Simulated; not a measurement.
# CuS2 (model structure): what the settings do to the optical spectrum, part 2 of 2

How far do the settings move the optical read-outs of CuS2 (model structure)? The structure is a model built here, which may or may not match a known phase.

DFT, PBE, plane-wave PAW, default files, scalar-relativistic, independent-particle optical response without local fields.

So far. Step 4 (Cutoff, 300 eV): The strongest peak stays at 1.51 eV, in 65 % of the base run's time. Step 5 (Biaxial strain, x +6.0 %, y +6.0 %): The strongest peak goes from 1.51 to 1.33 eV, at about the same cost.

## Step 7: Uniaxial strain, x +6.0 % (continued)

The absorbance of the free sheet, E ∥ x has structure finer than the step of the table below, so its rows give means over 0.25 eV, whole bins alone (the curve runs from 0.3 to 10 eV). Peaks (eV: height): base run 1.500: 24.5, 7.100: 17.1, 8.250: 22.1; uniaxial strain, x +6.0 % 1.300: 26.6, 8.050: 21.8, 8.900: 14.5.

The runs together, line E ∥ x. Table of absorbance of the free sheet, E ∥ x by photon energy; means over each step:

```
photon energy (eV)  base run (%)  uniaxial strain, x +6.0 % (%)
              0.50          2.93                           6.93
              0.75          9.83                           12.2
              1.00          15.1                           14.3
              1.25          16.5                           23.3
              1.50          22.6                           15.4
              1.75          17.1                           7.33
              2.00          8.82                           5.46
              2.25          7.15                           4.44
              2.50          4.78                           3.28
              2.75          3.48                           2.73
              3.00          2.87                           2.71
              3.25          2.71                           3.01
              3.50          2.87                           2.57
              3.75          2.89                           1.45
              4.00          2.50                           1.04
              4.25          1.59                           1.03
              4.50          1.09                           2.03
              4.75         0.937                           2.72
              5.00          2.07                           2.20
              5.25          3.33                           3.07
              5.50          3.06                           2.33
              5.75          3.79                           1.52
              6.00          4.08                           3.93
              6.25          3.37                           9.72
              6.50          4.78                           11.2
              6.75          11.8                           13.0
              7.00          15.4                           15.3
              7.25          14.4                           13.2
              7.50          15.3                           14.4
              7.75          14.3                           14.5
              8.00          14.5                           19.2
              8.25          20.7                           14.8
              8.50          18.5                           11.7
              8.75          14.1                           13.1
              9.00          13.0                           13.7
              9.25          13.6                           10.9
              9.50          10.9                           9.86
              9.75          9.06                           9.11
```

The strongest peak goes from 1.51 to 1.31 eV, at about the same cost.

## Step 8: Coarser mesh, 8×6×1

The spectrum is a sum over the zone, so the mesh is the first thing to converge.

Contents of input.yaml:

```yaml
crystal:
  lattice:
    - [3.4006791775, 0.0, 0.0]
    - [0.0, 5.1281390153, 0.0]
    - [0.0, 0.0, 19.76]
  atoms:
    - { symbol: Cu, position: [0.0, 0.0, 0.5476612793] }
    - { symbol: Cu, position: [0.5, 0.5, 0.4523387207] }
    - { symbol: S, position: [0.0, 0.5, 0.5269020109] }
    - { symbol: S, position: [0.0, 0.5, 0.3796115027] }
    - { symbol: S, position: [0.5, 0.0, 0.4730979891] }
    - { symbol: S, position: [0.5, 0.0, 0.6203884973] }
kpoints:
  mp_grid: { grid: [10, 7, 1] }
scf:
  occupations: { method: fermi_dirac, width: 0.1 }
hamiltonian:
  xc: pbe
  pseudopotentials: { kind: paw }
output:
  optics:
    e_range: [0, 10]
    de: 0.05
    sigma: 0.1
    drude_damping: 0.05
    nscf_kmesh: { grid: [8, 6, 1] }
    bands: { spectra_wanted_up_to: 10 }
```

Launch:

```console
$ dft run input.yaml --threads 4 --pin off --max-ram 8192MiB --backend cpu --events-out ev --progress --plain --runs-dir out
```

Elapsed: 64 s, on 4 threads of Intel Xeon Platinum 8259CL at 2.50GHz (Skylake/Cascade Lake), shared host; peak memory 1.8 GiB; 3.9 min of CPU time.

Numbers from this step:

- strongest absorbance peak: 1.513 eV
- peak absorbance: 24.56 %
- spectra valid up to: 14.85 eV
- electrons in the f-sum: 26.81

The absorbance of the free sheet, E ∥ x has structure finer than the step of the table below, so its rows give means over 0.25 eV, whole bins alone (the curve runs from 0.3 to 10 eV). Peaks (eV: height): base run 1.500: 24.5, 7.100: 17.1, 8.250: 22.1; coarser mesh, 8×6×1 1.500: 24.5, 7.100: 17.1, 8.250: 22.1.

The runs together, line E ∥ x. Table of absorbance of the free sheet, E ∥ x by photon energy; means over each step:

```
photon energy (eV)  base run (%)  coarser mesh, 8×6×1 (%)
              0.50          2.93                     2.94
              0.75          9.83                     9.83
              1.00          15.1                     15.1
              1.25          16.5                     16.5
              1.50          22.6                     22.6
              1.75          17.1                     17.2
              2.00          8.82                     8.82
              2.25          7.15                     7.15
              2.50          4.78                     4.78
              2.75          3.48                     3.48
              3.00          2.87                     2.87
              3.25          2.71                     2.71
              3.50          2.87                     2.87
              3.75          2.89                     2.89
              4.00          2.50                     2.50
              4.25          1.59                     1.59
              4.50          1.09                     1.09
              4.75         0.937                    0.937
              5.00          2.07                     2.07
              5.25          3.33                     3.33
              5.50          3.06                     3.06
              5.75          3.79                     3.79
              6.00          4.08                     4.08
              6.25          3.37                     3.37
              6.50          4.78                     4.79
              6.75          11.8                     11.8
              7.00          15.4                     15.4
              7.25          14.4                     14.4
              7.50          15.3                     15.3
              7.75          14.3                     14.3
              8.00          14.5                     14.5
              8.25          20.7                     20.7
              8.50          18.5                     18.5
              8.75          14.1                     14.1
              9.00          13.0                     13.0
              9.25          13.6                     13.6
              9.50          10.9                     10.9
              9.75          9.06                     9.06
```

The strongest peak stays at 1.51 eV, in 63 % of the base run's time.

## Step 9: Runs side by side

Missteps, static runs and runs along another axis are left out of this table.

Times are for 4 threads of Intel Xeon Platinum 8259CL at 2.50GHz (Skylake/Cascade Lake), shared host. The runs compared:

```
no.                                 run  strongest absorbance peak (eV)     time  memory (GiB)
  1                            spectrum                           1.513  1.7 min           2.1
  2                      cutoff, 300 eV                           1.506     65 s           1.6
  3  biaxial strain, x +6.0 %, y +6.0 %                           1.330    2 min           2.2
  4           uniaxial strain, x +6.0 %                           1.310  1.8 min           2.2
  5                 coarser mesh, 8×6×1                           1.513     64 s           1.8
```

## Step 10: What came out

| Item | Value |
| --- | --- |
| strongest absorbance peak | 1.51 eV |
| peak absorbance | 24.6 % |

What this shows: In the base run the highest peak of the absorbance, the carriers’ rise at the lowest energies apart, is 24.6 % of normally incident light, at 1.51 eV (E ∥ x, up to 10 eV). The carriers' damping of 0.05 eV is typed, not computed; it shapes the response at the lowest energies. The run has no spin polarisation; magnetic order or correlation, untested here, could change the spectrum. In the base run the cell is 19.8 Å high, and the in-plane polarisability is (ε − 1) times that height over 4π; a run in another cell uses its own height. The Fermi-Dirac width of 0.1 eV acts as an electron temperature of 1200 K in the carriers' term.

[Logs are printed without paths, hosts, clocks, repeated set-up lines and the standing remarks that a program may print on its own settings, such as how far it seeks lower states.]

[Hosts, paths, dates, database ids (printed as entryN), source tags and the programs' standing remarks are cut or masked in the printed files.]
